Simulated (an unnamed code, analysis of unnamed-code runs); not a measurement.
Computed results, one entry a study.

### VSeO4 (P2_1/c): does an added hole stay on O?

The cell holds 48 atoms: 8 V, 8 Se and 32 O. Its edges and angles: a = 7.759 Å, b = 9.864 Å, c = 8.017 Å, α = 90.0°, β = 99.4°, γ = 90.0°. It derives from VSeO4 (space group P2_1/c). Nearest the centre at fractional (0.502, 0.640, 0.464): Se32 at 1.15 Å, O38 at 1.25 Å, O24 at 1.33 Å, O9 at 2.27 Å, V2 at 2.53 Å, O46 at 2.65 Å, O18 at 2.94 Å, V28 at 3.06 Å. The cell carries charge +1.

| Property | Result |
| --- | --- |
| method | plane-wave PAW DFT, PBEsol+U; relaxation of all atoms of a supercell at fixed charge in a uniform background; PAW set soft_1 (and 2 further levels or steps) |
| program | unnamed code and analysis of the unnamed code runs 0.2.0 |
| settings of one run | cutoff 420 eV, 1×1×1 k-mesh, smearing width 0.01 eV, sites (23, 37), host order antiferromagnetic in the unit cell, high spin, PAW set soft 1, cell from the host's, relaxed in a run of its own, Hubbard terms V d U_eff 4 eV; O p U_eff 6 eV |
| cost | 2 runs, 2.8 min in all on 4 threads of INTEL XEON PLATINUM 8581C at 2.30GHz (Emerald Rapids), shared host (the runs of this entry) |
| notes | The cell carries charge +1 in a uniform background. The run is spin-polarised, with a total moment of 1.00 μB a cell (absolute 13.00). One k-point samples the zone, so gaps and level spacings can miss the band edges. What this leaves open: sampling at the zone centre alone can move energies of charged and open-shell states by tenths of an eV or more in cells of this size; the images are only 7.8 Å apart; gap and trapping depend on the U chosen (V d 4.0 eV, O p 6.0 eV). |
| carrier trapped on the chosen site | no |
| size of the moment change on that site | 0.03 μB |

With PBEsol+U (4, 6 eV) (V d 4.0 eV, O p 6.0 eV) the hole does not stay on the chosen O atom: it moves to O44, so no hop between such sites was computed. The magnetic order was assumed and need not be the ground state; parallel spins on neighbours help a carrier to spread. The search for lower electronic states was switched off. Another U, a hybrid or another start may give another answer.

[Hosts, paths, dates, database ids (printed as entryN), source tags and the programs' standing remarks are cut or masked in the printed files.]
